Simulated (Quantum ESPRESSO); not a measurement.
Entries from a set of simulations; values are calculated unless marked as measured.

```json
{"subject": "Simulated XPS, UPS and emission spectra of CaF2", "lattice_ang": [[0.0, 2.731, 2.731], [2.731, 0.0, 2.731], [2.731, 2.731, 0.0]], "atoms": [["Ca", 0.0, 0.0, 0.0], ["F", 0.75, 0.75, 0.75], ["F", 0.25, 0.25, 0.25]], "method": "DFT, LDA, plane waves, ultrasoft GBRV pseudopotentials, scalar-relativistic (and 1 further level or step)", "program": "Quantum ESPRESSO 7.5", "settings_of_one_run": "cutoff 544.2 eV, 8×8×8 k-mesh, fd occupations, smearing width 0.02 eV, gbrv-lda-1.5, 22 bands, photon energies (21.2, 40.8, 1253.6, 1486.7, 5414.7) eV, gaussian fwhm 0.15 eV, lorentzian fwhm at zero 0.05 eV, lorentzian slope 0.03 eV per eV, sample temperature 20 K, light unpolarised, analyser angle 54.7 deg from the beam (unpolarised) or the polarisation (linear), emission gaussian fwhm 0.8 eV, DOS method Gaussian", "cost": "8 runs, 15 s in all on 4 MPI ranks of AMD EPYC 9R45, shared host (the runs of this entry)", "notes": "At 1486.7 eV the valence spectrum has its highest listed peaks within 13 eV at 0.3 eV (F 2p) and 1.8 eV (F 2p), and the deeper Ca 3p line at 16.6 eV is higher still (without the spin–orbit splitting that a measurement shows). These are Kohn–Sham levels; self-energy shifts and satellites are missing. Semilocal Kohn–Sham gaps are too small as a rule.", "results": {"least_gap_on_the_mesh_and_the_path": "6.90 eV", "strongest_listed_peak_within_13_ev_of_the_zero_at_1486p7_ev": "0.3 eV binding, mostly F 2p", "strongest_listed_peak_within_13_ev_of_the_zero_at_21p2_ev": "0.3 eV binding, mostly F 2p", "lda": "gap 6.90 eV, highest Al Kα peak within 13 eV at 0.3 eV (F 2p)", "other_settings": "gap 6.90 eV, highest Al Kα peak within 13 eV at 0.4 eV (F 2p)"}}
```

[Logs are printed without paths, hosts, clocks, repeated set-up lines and the standing remarks that a program may print on its own settings, such as how far it seeks lower states.]

[Hosts, paths, dates, database ids (printed as entryN), source tags and the programs' standing remarks are cut or masked in the printed files.]

[Maps of the electrostatic potential energy from the unnamed code leave out the sawtooth potential of an applied field or a dipole correction, so their vacuum need not be flat; work functions include it.]

[Peak lists hold at most the 14 tallest peaks of each spectrum; further lines can be left out.]
